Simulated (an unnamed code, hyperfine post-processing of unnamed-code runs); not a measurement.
# A contact shift by hand: 7Li in Li2MnBr4

A spin-polarised calculation (DFT, PBEsol+U, plane-wave PAW, default files (PAW set soft_2), collinear spin, scalar-relativistic; the unnamed code) with all Mn moments parallel (S = 2.5 each) puts a spin density ρ↑ − ρ↓ of 0.007926 e/Å³, counted along the moments, at one Li nucleus (4 Mn through links of 90 to 94° (8)). Take g = 2, spin-only moments and Θ = 0 K (a pure Curie law); γ/2π of 7Li is 16.5483 MHz/T.

**Task.** Find the contact field, the hyperfine constant and the contact shift at 320 K and 400 K, supposing that the crystal is a paramagnet with these local moments at both.

1. A spin density ρ_s carries a moment density μB ρ_s, and the contact field is B_c = (2μ₀/3) μB ρ_s. For 1 e/Å³ that is 7.769 T, so B_c = 0.06158 T.

2. With H = A S·I summed over the ions, A = γB_c/(2πS) = 16.5483 × 0.06158 / 2.5 = 0.408 MHz.

3. In a field B0 the paramagnet reaches only a fraction of saturation, M/M_sat = g μB (S + 1) B0 / [3 k_B (T − Θ)]. At 320 K this is 4.8979e-03 per tesla, or 2.30 % at 4.7 T.

4. The shift is that fraction of B_c over B0, so B0 drops out: δ = 0.06158 × 4.8979e-03 × 10⁶ = 302 ppm at 320 K.

5. At 400 K it scales by (320 − Θ)/(400 − Θ) = 0.800, to 241 ppm.

6. The sign says that the spin at the nucleus is parallel to the Mn moments, as where half-filled orbitals delocalise onto the site. Over this level and the 2 others of the session's ladder with the same moment and an open gap (any hybrids aside), the field runs from 0.0575 to 0.0696 T. Spin flips in this cell gave a rough Θ of -52 K, not relied on, which would scale the first shift by 0.86. The flip reverses only 2 of the 4 nearest couplings; if all are alike and farther ones are small, Θ would be near -105 K, and at 320 K every shift would be 0.75 times the value at Θ = 0. Orbital and pseudocontact parts are not included.

Run time: 22 s on 4 threads of Arm Neoverse V2, shared host (unnamed code, SCF and fields at the nuclei, PBEsol+U, spin-polarised, Li2MnBr4, 14 atoms, k-mesh 2×4×4, cutoff 420 eV).

[Hosts, paths, dates, database ids (printed as entryN), source tags and the programs' standing remarks are cut or masked in the printed files.]
